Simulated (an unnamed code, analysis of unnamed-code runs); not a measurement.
# monolayer BiS2 with P_S, part 2 of 3

We look for the structure, spin, formation energy and gap states of neutral P_S in monolayer BiS2. Model: a cell of 36 host atoms with 1 S taken out and 1 P put in.

unnamed code; plane-wave PAW DFT, PBE, LDA and PBEsol; supercells relaxed in a periodic cell with vacuum, the primitive cell and the final single points with the Coulomb interaction cut along the normal.

So far, gap on the k-mesh (eV): step 4 (band edges against the vacuum level) 1.49.

## (5) Relaxing the neutral defect

Level of this step: plane-wave PAW DFT, PBE, fully periodic cell with vacuum; relaxation of a defect in a monolayer at fixed charge, a uniform background where charged; PAW set soft_1 (unnamed code).

Atoms start from random displacements, so no symmetry is imposed. The relaxation runs in a plain periodic cell, 17 Å high against 33 Å with the cut-off, with 14 Å between the perfect sheet and its image; that is cheaper, but a defect with a dipole feels the field of its images there. The electron count is odd, and the moment is held at 1 μB.

The input, q0_M1.relax/input.yaml:

```yaml
crystal:
  lattice:
    - [15.70679089, -0.23453604, 0.0]
    - [-3.04128349, 11.93544651, 0.0]
    - [0.0, 0.0, 17.0]
  atoms:
    - { symbol: Bi, position: [0.48861653, 0.32953884, 0.47306634] }
    - { symbol: Bi, position: [0.1985371, 0.2328457, 0.52693366] }
    - { symbol: S, position: [0.09330596, 0.03110199, 0.59209207] }
    - { symbol: S, position: [0.30097891, 0.1003263, 0.4508438] }
    - { symbol: S, position: [0.09384768, 0.19794923, 0.40790793] }
    - { symbol: S, position: [0.38617472, 0.12872491, 0.5491562] }
    - { symbol: Bi, position: [0.48861653, 0.66287218, 0.47306634] }
    - { symbol: Bi, position: [0.1985371, 0.56617903, 0.52693366] }
    - { symbol: S, position: [0.09330596, 0.36443532, 0.59209207] }
    - { symbol: S, position: [0.30097891, 0.43365964, 0.4508438] }
    - { symbol: S, position: [0.09384768, 0.53128256, 0.40790793] }
    - { symbol: S, position: [0.38617472, 0.46205824, 0.5491562] }
    - { symbol: Bi, position: [0.48861653, 0.99620551, 0.47306634] }
    - { symbol: Bi, position: [0.1985371, 0.89951237, 0.52693366] }
    - { symbol: S, position: [0.09330596, 0.69776865, 0.59209207] }
    - { symbol: S, position: [0.30097891, 0.76699297, 0.4508438] }
    - { symbol: S, position: [0.09384768, 0.86461589, 0.40790793] }
    - { symbol: S, position: [0.38617472, 0.79539157, 0.5491562] }
    - { symbol: Bi, position: [0.98861653, 0.32953884, 0.47306634] }
    - { symbol: Bi, position: [0.6985371, 0.2328457, 0.52693366] }
    - { symbol: S, position: [0.59330596, 0.03110199, 0.59209207] }
    - { symbol: S, position: [0.80097891, 0.1003263, 0.4508438] }
    - { symbol: S, position: [0.59384768, 0.19794923, 0.40790793] }
    - { symbol: S, position: [0.88617472, 0.12872491, 0.5491562] }
    - { symbol: Bi, position: [0.98861653, 0.66287218, 0.47306634] }
    - { symbol: Bi, position: [0.6985371, 0.56617903, 0.52693366] }
    - { symbol: S, position: [0.59330596, 0.36443532, 0.59209207] }
    - { symbol: S, position: [0.80097891, 0.43365964, 0.4508438] }
    - { symbol: P, position: [0.59384768, 0.53128256, 0.40790793] }
    - { symbol: S, position: [0.88617472, 0.46205824, 0.5491562] }
    - { symbol: Bi, position: [0.98861653, 0.99620551, 0.47306634] }
    - { symbol: Bi, position: [0.6985371, 0.89951237, 0.52693366] }
    - { symbol: S, position: [0.59330596, 0.69776865, 0.59209207] }
    - { symbol: S, position: [0.80097891, 0.76699297, 0.4508438] }
    - { symbol: S, position: [0.59384768, 0.86461589, 0.40790793] }
    - { symbol: S, position: [0.88617472, 0.79539157, 0.5491562] }
basis:
  ecutwfc: 420
  xc_grid: 2
hamiltonian:
  xc: pbe
  pseudopotentials: { kind: paw, paw: { folder: soft_1 } }
kpoints:
  mp_grid: { grid: [2, 1, 1] }
magnetization:
  spin_polarized: true
  initial_magnetization: 1
  spin_locking: { lock_magnetization: hard }
scf:
  occupations: { method: fixed }
  max_iter: 100
output:
  forces: true
relax:
  f_tol: 0.02
  max_steps: 80
  random_displacement: { amplitude: 0.03, seed: 9909 }
```

Command:

```bash
$ dft run input.yaml --threads 32 --pin off --max-ram 84787MiB --backend cuda --events-out ev --progress --plain --runs-dir out --max-vram 78GiB
```

Numbers of over 12 decimals in the logs are rounded to 6 here.

Output:

```text
[... repeated set-up lines and file paths are left out, and long positions are rounded to six places ...]
[...]
Crystal: 36 atoms, lattice volume = 3174.823 Å³
Basis set: ecut = 420 eV, 62093 PW (Γ), exchange–correlation on 216×180×240 points (8 copies of the dense FFT grid, shifted against one another)
Bands: 198, of which v1, the nominal top of the filled ones, is band 162 counted from 1 (161 counted from 0)
Symmetry: 1 space group operations
k-points: 2
[...]
Starting moments: Σ|m| = 1 μB on 36 of 36 sites
[...]
SCF iter   1: F=—  HF=-170308.985301 eV  |F-HF|=—  |Δ(HF+E_count)|=         —  Δρ=1.17e-2 (↑1.17e-2 ↓1.15e-2)  dr2=3.43e1  dr2_m=4.57e-2  M=1.000 μB ∫|m|=1.030 μB  β_m=0.30  ethr=3.10e-3  ⟨swp⟩=5.0  Hψ=2801  notcnv=0  defer=125
[...]
spin=Collinear: Resta preconditioning applied to the charge; magnetization (m = ρ↑ − ρ↓) channel mixes plain (no charge-response kernel on spin).
SCF iter   2: F=—  HF=-170301.340477 eV  |F-HF|=—  |Δ(HF+E_count)|=    7.64e0  Δρ=6.23e-3 (↑6.23e-3 ↓6.22e-3)  dr2=6.38e0  dr2_m=3.45e-2  M=1.000 μB ∫|m|=1.047 μB  β_m=0.40  ethr=3.10e-3  ⟨swp⟩=3.0  Hψ=1179  notcnv=0  defer=136
[...]
SCF iter  15: F=-170300.081168 eV  HF=-170300.081168 eV  |F-HF|=5.82e-10  |Δ(HF+E_count)|=   1.03e-8  Δρ=1.08e-6 (↑4.71e-7 ↓1.08e-6)  dr2=5.06e-8  dr2_m=1.37e-8  M=1.000 μB ∫|m|=1.159 μB  ethr=2.95e-10  ⟨swp⟩=3.0  Hψ=1566  notcnv=0
SCF 1 converged in 15 iterations: F = -170300.081168 eV  dr2 = 5.06e-8
[...]
relax step   1: F+E_penalty+E_count = -170300.08116848 eV  Δ(F+E_penalty+E_count) = +0.000e0 eV  max|allowed force component| = 6.940e-1 eV/Å  Δτ_max = 0.0000 Å  (15 SCF iters, dr2 threshold 1.00e-5 eV, accepted)
[...]
relax step   2: F+E_penalty+E_count = -170300.21993103 eV  Δ(F+E_penalty+E_count) = -1.388e-1 eV  max|allowed force component| = 5.637e-1 eV/Å  Δτ_max = 0.1947 Å  (12 SCF iters, dr2 threshold 3.01e-5 eV, accepted)
relax step   3: F+E_penalty+E_count = -170300.34718546 eV  Δ(F+E_penalty+E_count) = -1.273e-1 eV  max|allowed force component| = 2.507e-1 eV/Å  Δτ_max = 0.2000 Å  (12 SCF iters, dr2 threshold 1.99e-5 eV, accepted)
relax step   4: F+E_penalty+E_count = -170300.32756494 eV  Δ(F+E_penalty+E_count) = +1.962e-2 eV  max|allowed force component| = 2.049e-1 eV/Å  Δτ_max = 0.1545 Å  (11 SCF iters, dr2 threshold 1.24e-5 eV, rejected (line search))
relax step   5: F+E_penalty+E_count = -170300.40324054 eV  Δ(F+E_penalty+E_count) = -5.606e-2 eV  max|allowed force component| = 1.113e-1 eV/Å  Δτ_max = 0.0773 Å  (14 SCF iters, accepted)
relax step   6: F+E_penalty+E_count = -170300.41701478 eV  Δ(F+E_penalty+E_count) = -1.377e-2 eV  max|allowed force component| = 8.076e-2 eV/Å  Δτ_max = 0.1000 Å  (11 SCF iters, dr2 threshold 2.44e-6 eV, accepted)
relax step   7: F+E_penalty+E_count = -170300.41490934 eV  Δ(F+E_penalty+E_count) = +2.105e-3 eV  max|allowed force component| = 1.918e-1 eV/Å  Δτ_max = 0.1025 Å  (12 SCF iters, dr2 threshold 1.29e-6 eV, rejected (line search))
relax step   8: F+E_penalty+E_count = -170300.42773053 eV  Δ(F+E_penalty+E_count) = -1.072e-2 eV  max|allowed force component| = 2.941e-2 eV/Å  Δτ_max = 0.0512 Å  (13 SCF iters, accepted)
relax step   9: F+E_penalty+E_count = -170300.43029482 eV  Δ(F+E_penalty+E_count) = -2.564e-3 eV  max|allowed force component| = 5.395e-2 eV/Å  Δτ_max = 0.0750 Å  (13 SCF iters, accepted)
relax step  10: F+E_penalty+E_count = -170300.43258142 eV  Δ(F+E_penalty+E_count) = -2.287e-3 eV  max|allowed force component| = 2.290e-2 eV/Å  Δτ_max = 0.0246 Å  (11 SCF iters, accepted)
relax step  11: F+E_penalty+E_count = -170300.43337571 eV  Δ(F+E_penalty+E_count) = -7.943e-4 eV  max|allowed force component| = 1.470e-2 eV/Å  Δτ_max = 0.0119 Å  (10 SCF iters, accepted)
relax step  12: F+E_penalty+E_count = -170300.43424881 eV  Δ(F+E_penalty+E_count) = -8.731e-4 eV  max|allowed force component| = 1.268e-2 eV/Å  Δτ_max = 0.0144 Å  (10 SCF iters, accepted)
[...]
relax step  13: F+E_penalty+E_count = -170300.43599303 eV  Δ(F+E_penalty+E_count) = -1.744e-3 eV  max|allowed force component| = 1.889e-2 eV/Å  Δτ_max = 0.0558 Å  (12 SCF iters, accepted)
[...]
atom   7  Bi     0.00001847     0.00370028     0.00933555
  atom   8  Bi    -0.00952718     0.00372554     0.00381069
  atom   9  S      0.00142655    -0.00003933    -0.01245612
  atom  10  S      0.00421632     0.00206044     0.00784053
  atom  11  S     -0.00017341    -0.01049268     0.00813864
  atom  12  S      0.00251208    -0.00497552    -0.01468825
  atom  13  Bi     0.01212028     0.00716828    -0.01206634
  atom  14  Bi     0.00859369    -0.00266603    -0.00195110
  atom  15  S      0.00468021    -0.00591450    -0.00591997
  atom  16  S     -0.00191203     0.00288815     0.00018267
  atom  17  S     -0.01519906     0.00688052     0.00698488
  atom  18  S      0.00363017    -0.00437316     0.00102681
  atom  19  Bi     0.00309676     0.00643054     0.00925943
  atom  20  Bi    -0.00760477     0.01398344     0.01223844
  atom  21  S     -0.00826104     0.00000569    -0.00031517
  atom  22  S     -0.00175250    -0.00324237     0.00015474
  atom  23  S     -0.00737164    -0.01130910     0.00143915
  atom  24  S      0.00094419     0.00504493     0.00170560
  atom  25  Bi    -0.00177375     0.01030189     0.00155719
  atom  26  Bi    -0.01235404    -0.01222603     0.00284193
  atom  27  S      0.01106714     0.00246086    -0.00765638
  atom  28  S      0.00285997    -0.01046678    -0.00648664
  atom  29  P     -0.00217560     0.00078076     0.01023149
  atom  30  S      0.00425345     0.00296255     0.00560160
  atom  31  Bi     0.01227003    -0.01888934    -0.00546192
  atom  32  Bi     0.00029808    -0.00870165     0.00563618
  atom  33  S     -0.00345239    -0.00278154    -0.01467405
  atom  34  S     -0.00278091     0.01268486    -0.00537982
  atom  35  S     -0.00015287     0.00635977     0.00101426
  atom  36  S      0.00647106    -0.00069757     0.00034134
  max |Σ_I F_I| component: 1.22e-5 eV/Å
--- Relaxed structure (13 steps of the walk, 11 accepted, 0 SCFs on fresh bases) ---
  F+E_penalty+E_count = -170300.43599303 eV   max|allowed force component| = 1.889e-2 eV/Å
  atoms:
    - { symbol: Bi, position: [0.495688, 0.341307, 0.472504] }
    - { symbol: Bi, position: [0.199502, 0.233191, 0.517082] }
    - { symbol: S, position: [0.094957, 0.036986, 0.589350] }
    - { symbol: S, position: [0.300802, 0.087665, 0.441222] }
    - { symbol: S, position: [0.090201, 0.194060, 0.402391] }
    - { symbol: S, position: [0.378275, 0.099100, 0.540652] }
    - { symbol: Bi, position: [0.496292, 0.656159, 0.470586] }
    - { symbol: Bi, position: [0.199669, 0.566631, 0.518903] }
    - { symbol: S, position: [0.100371, 0.365753, 0.585574] }
    - { symbol: S, position: [0.305631, 0.436637, 0.443143] }
    - { symbol: S, position: [0.089056, 0.535207, 0.404456] }
    - { symbol: S, position: [0.379406, 0.462955, 0.548316] }
    - { symbol: Bi, position: [0.496614, 0.998815, 0.460555] }
    - { symbol: Bi, position: [0.191289, 0.897274, 0.525623] }
    - { symbol: S, position: [0.097596, 0.694939, 0.592779] }
    - { symbol: S, position: [0.300163, 0.777603, 0.442189] }
    - { symbol: S, position: [0.083488, 0.858684, 0.407380] }
    - { symbol: S, position: [0.379229, 0.818893, 0.540523] }
    - { symbol: Bi, position: [0.987181, 0.328982, 0.471016] }
    - { symbol: Bi, position: [0.696817, 0.234287, 0.533488] }
    - { symbol: S, position: [0.587711, 0.028333, 0.587946] }
    - { symbol: S, position: [0.800989, 0.103353, 0.455879] }
    - { symbol: S, position: [0.601328, 0.210826, 0.408977] }
    - { symbol: S, position: [0.889134, 0.134306, 0.552010] }
    - { symbol: Bi, position: [0.985288, 0.660867, 0.478068] }
    - { symbol: Bi, position: [0.696238, 0.565489, 0.539503] }
    - { symbol: S, position: [0.588368, 0.357712, 0.599406] }
    - { symbol: S, position: [0.801684, 0.438031, 0.463699] }
    - { symbol: P, position: [0.600433, 0.532436, 0.409460] }
    - { symbol: S, position: [0.893034, 0.456332, 0.557122] }
    - { symbol: Bi, position: [0.984303, 0.995636, 0.473648] }
    - { symbol: Bi, position: [0.697181, 0.897226, 0.532282] }
    - { symbol: S, position: [0.589022, 0.703261, 0.597891] }
    - { symbol: S, position: [0.801925, 0.761286, 0.463092] }
    - { symbol: S, position: [0.602456, 0.859077, 0.407596] }
    - { symbol: S, position: [0.891353, 0.801001, 0.558134] }
```

It took 20 s on 1 × NVIDIA GB200 with 32 threads of Arm Neoverse V2, shared host; peak memory 1.8 GiB.

In the next tables energies count from the displaced start, and moves from the positions in the input.

The steps of the relaxation:

| step | energy less that of the first step (eV) | largest force component (eV/Å) |
| --- | --- | --- |
| 1 | 0.0000 | 0.6940 |
| 2 | -0.1388 | 0.5637 |
| 3 | -0.2660 | 0.2507 |
| 4 | -0.2464 | 0.2049 |
| 5 | -0.3221 | 0.1113 |
| 6 | -0.3358 | 0.0808 |
| 7 | -0.3337 | 0.1918 |
| 8 | -0.3466 | 0.0294 |
| 9 | -0.3491 | 0.0539 |
| 10 | -0.3514 | 0.0229 |
| 11 | -0.3522 | 0.0147 |
| 12 | -0.3531 | 0.0127 |
| 13 | -0.3548 | 0.0189 |

Relaxation steps 4, 7 were tried and not accepted.

The atoms that moved most (Å, from the sites as typed, ahead of the random displacement, the mean shift of all atoms taken out):

| atom | dx | dy | dz | length |
| --- | --- | --- | --- | --- |
| S6 | -0.035 | -0.354 | -0.141 | 0.383 |
| S18 | -0.182 | 0.280 | -0.143 | 0.363 |
| Bi13 | 0.117 | 0.027 | -0.209 | 0.241 |
| S28 | -0.003 | 0.050 | 0.222 | 0.228 |
| S34 | 0.031 | -0.071 | 0.212 | 0.225 |
| S4 | 0.035 | -0.154 | -0.160 | 0.224 |
| Bi26 | -0.035 | -0.010 | 0.217 | 0.220 |
| S30 | 0.124 | -0.072 | 0.139 | 0.200 |

The relaxed structure:

```xyz
36
Lattice="15.7068 -0.2345 0.0000 -3.0413 11.9354 0.0000 0.0000 0.0000 17.0000" Properties=species:S:1:pos:R:3
Bi    6.7477    3.9574    8.0325
Bi    2.4243    2.7364    8.7904
S     1.3790    0.4192   10.0190
S     4.4580    0.9757    7.5007
S     0.8266    2.2950    6.8406
S     5.6400    1.0941    9.1910
Bi    5.7996    7.7152    8.0000
Bi    1.4129    6.7162    8.8213
S     0.4641    4.3418    9.9547
S     3.4725    5.1398    7.5334
S    -0.2289    6.3671    6.8758
S     4.5513    5.4366    9.3214
Bi    4.7625   11.8048    7.8293
Bi    0.2757   10.6645    8.9355
S    -0.5805    8.2715   10.0773
S     2.3496    9.2106    7.5172
S    -1.3001   10.2291    6.9255
S     3.4660    9.6849    9.1888
Bi   14.5049    3.6950    8.0073
Bi   10.2323    2.6329    9.0693
S     9.1449    0.2003    9.9951
S    12.2667    1.0457    7.7500
S     8.8038    2.3753    6.9527
S    13.5569    1.3945    9.3842
Bi   13.4659    7.6567    8.1272
Bi    9.2159    6.5861    9.1715
S     8.1535    4.1314   10.1900
S    11.2596    5.0401    7.8829
P     7.8115    6.2141    6.9608
S    12.6388    5.2371    9.4710
Bi   12.4322   11.6526    8.0520
Bi    8.2217   10.5453    9.0488
S     7.1128    8.2556   10.1641
S    10.2803    8.8983    7.8725
S     6.8500   10.1122    6.9292
S    11.5642    9.3512    9.4882
```

The atoms nearest to the centre after the run:

| atom | distance (Å) |
| --- | --- |
| P29 | 0.104 |
| Bi7 | 2.661 |
| Bi1 | 2.678 |
| Bi26 | 2.723 |
| S34 | 3.840 |
| S28 | 3.852 |
| S33 | 3.874 |
| S27 | 3.883 |

With the common shift of the atoms taken out, the largest displacement is 0.38 Å, and the sheet with its defect is 0.22 Å thicker than the perfect one.

## (6) Energies and states on the vacuum scale

Single points with the cut-off give energies without the images along the normal, and levels against the vacuum; the images in the plane remain.

The cell differs from the one that the last finished run ended in (c 17.000 → 33.000 Å).

The input, q0_M1.point.pbe/input.yaml:

```yaml
crystal:
  lattice:
    - [15.70679089, -0.23453604, 0.0]
    - [-3.04128349, 11.93544651, 0.0]
    - [0.0, 0.0, 33.0]
  atoms:
    - { symbol: Bi, position: [0.49568763, 0.34130665, 0.48583536] }
    - { symbol: Bi, position: [0.19950233, 0.23319117, 0.50879965] }
[... 4 atom lines left out ...]
    - { symbol: Bi, position: [0.49629239, 0.6561586, 0.48484723] }
[... 18 atom lines left out ...]
    - { symbol: Bi, position: [0.69623806, 0.5654894, 0.52035002] }
[... 1 atom line left out ...]
    - { symbol: S, position: [0.80168439, 0.43803088, 0.4812995] }
    - { symbol: P, position: [0.60043339, 0.53243648, 0.4533584] }
[... 4 atom lines left out ...]
    - { symbol: S, position: [0.80192485, 0.76128601, 0.48098674] }
[... 1 atom line left out ...]
    - { symbol: S, position: [0.89135316, 0.80100129, 0.52994762] }
  periodic: [true, true, false]
basis:
  ecutwfc: 420
  xc_grid: 2
hamiltonian:
  xc: pbe
  pseudopotentials: { kind: paw, paw: { folder: soft_1 } }
kpoints:
  mp_grid: { grid: [2, 1, 1] }
magnetization:
  spin_polarized: true
  initial_magnetization: 1
  spin_locking: { lock_magnetization: hard }
scf:
  occupations: { method: fixed }
  max_iter: 100
output:
  forces: true
  eigenvalues: true
  eigenstates: { localisation: true }
  populations: true
  band_densities: [{ bands: [v1, v1] }, { bands: [c1, c1] }]
  dos: { e_range: [-4, 4], de: 0.05, method: smearing }
  write_density: true
  write_potential: true
  volumetric_format: npy
checkpoint:
  write: "../q0_M1.point.pbe.run"
  compress: false
  write_wavefunctions: false
  write_every: 100000
```

Output:

```text
[...]
Crystal: 36 atoms, lattice volume = 6162.891 Å³
Basis set: ecut = 420 eV, 120475 PW (Γ), exchange–correlation on 216×180×450 points (8 copies of the dense FFT grid, shifted against one another)
Bands: 198, of which v1, the nominal top of the filled ones, is band 162 counted from 1 (161 counted from 0)
[...]
SCF iter   2: F=—  HF=-170301.251638 eV  |F-HF|=—  |Δ(HF+E_count)|=    8.01e0  Δρ=4.18e-3 (↑4.18e-3 ↓3.98e-3)  dr2=4.54e0  dr2_m=2.91e-2  M=1.000 μB ∫|m|=1.047 μB  β_m=0.36  ethr=3.10e-3  ⟨swp⟩=4.5  H [...]
[...]
SCF iter  16: F=—  HF=-170300.435953 eV  |F-HF|=—  |Δ(HF+E_count)|=   1.02e-8  Δρ=2.79e-7 (↑2.64e-7 ↓2.79e-7)  dr2=1.31e-8  dr2_m=2.96e-9  M=1.000 μB ∫|m|=1.152 μB  β_m=0.44  ethr=2.28e-11  ⟨swp⟩=11.8 [...]
SCF iter  17: F=—  HF=-170300.435953 eV  |F-HF|=—  |Δ(HF+E_count)|=   6.26e-9  Δρ=1.43e-7 (↑1.43e-7 ↓1.37e-7)  dr2=3.88e-9  dr2_m=7.65e-10  M=1.000 μB ∫|m|=1.152 μB  β_m=0.43  ethr=4.04e-12  ⟨swp⟩=10. [...]
[...]
SCF 1 converged in 18 iterations: F = -170300.435953 eV  dr2 = 1.89e-9
[...]
SCF converged after 18 iterations
[...]
--- Löwdin populations: 36 sites ---
[...]
spilling = 0.006092 (of n_electrons = 323.000000)
--- Band densities, each state counted as filled ---
[...]
```

Elapsed: 9.2 s, on 1 × NVIDIA GB200 with 32 threads; peak memory 3.9 GiB.

With the cut-off the largest force on the relaxed structure is 0.023 eV/Å, so the structure stays at rest.

From eigenstates.tsv, first k-point; energies on the run's zero. The participation number counts the atoms that a state is spread over, of 36; bands count from 0.

| spin | band | energy (eV) | occupation | participation | largest share on | share |
| --- | --- | --- | --- | --- | --- | --- |
| down | 155 | -6.058 | 1.00 | 15.1 | S12 | 0.14 |
| down | 156 | -6.019 | 1.00 | 13.2 | P29 | 0.16 |
| down | 157 | -6.018 | 1.00 | 13.9 | S10 | 0.15 |
| down | 158 | -5.963 | 1.00 | 16.3 | S18 | 0.13 |
| down | 159 | -5.928 | 1.00 | 16.0 | S4 | 0.14 |
| down | 160 | -5.831 | 1.00 | 15.7 | S12 | 0.15 |
| down | 161 | -5.328 | 0.00 | 7.0 | S18 | 0.23 |
| down | 162 | -4.190 | 0.00 | 30.7 | Bi31 | 0.05 |
| down | 163 | -4.031 | 0.00 | 26.6 | Bi8 | 0.06 |
| down | 164 | -3.521 | 0.00 | 30.1 | S11 | 0.06 |
| down | 165 | -3.466 | 0.00 | 26.6 | Bi25 | 0.07 |
| up | 156 | -6.059 | 1.00 | 13.6 | P29 | 0.16 |
| up | 157 | -6.038 | 1.00 | 14.5 | S33 | 0.15 |
| up | 158 | -5.999 | 1.00 | 18.9 | S22 | 0.09 |
| up | 159 | -5.963 | 1.00 | 16.8 | S4 | 0.12 |
| up | 160 | -5.888 | 1.00 | 15.1 | S12 | 0.13 |
| up | 161 | -5.653 | 1.00 | 11.1 | S18 | 0.16 |
| up | 162 | -4.194 | 0.00 | 30.8 | Bi31 | 0.05 |
| up | 163 | -4.033 | 0.00 | 26.7 | Bi8 | 0.06 |
| up | 164 | -3.524 | 0.00 | 30.1 | S11 | 0.06 |
| up | 165 | -3.477 | 0.00 | 26.5 | Bi25 | 0.07 |
| up | 166 | -3.426 | 0.00 | 26.3 | Bi31 | 0.09 |

Under PBE at the first k-point of a 2×1×1 Γ-centred mesh, the highest filled state is spin up, spread over 11 of 36 atoms, and the lowest empty one, 0.33 eV above it, is spin down, spread over 7 of 36 atoms.

The largest moments in the atoms' spheres: S18 0.14, S6 0.14, S16 0.07, S4 0.07, P29 0.05, S10 0.01 μB.

Formation energy from total energies, with S (S12 rings, Pnnm; not the stable S8 form) and P (black phosphorus) as references:

| total moment (μB) | formation energy (eV) |
| --- | --- |
| 1 | 1.98 |

At the limits that the elements set: 1.61 eV (Bi-rich) and 1.98 eV (S-rich); other compounds of these elements are not counted.

Levels in the gap that spread over about a quarter of the atoms at most (wider ones, and those within about 0.1 eV of an edge, are left out):

| spin | occupation | above the perfect sheet's valence top (eV) | atoms it spreads over |
| --- | --- | --- | --- |
| down | 0.00 | 0.39 | 7.0 |

(Part 2 of 3 ends here.)

[Logs are printed without paths, hosts, clocks, repeated set-up lines and the standing remarks that a program may print on its own settings, such as how far it seeks lower states.]

[Hosts, paths, dates, database ids (printed as entryN), source tags and the programs' standing remarks are cut or masked in the printed files.]

[Maps of the electrostatic potential energy from the unnamed code leave out the sawtooth potential of an applied field or a dipole correction, so their vacuum need not be flat.]
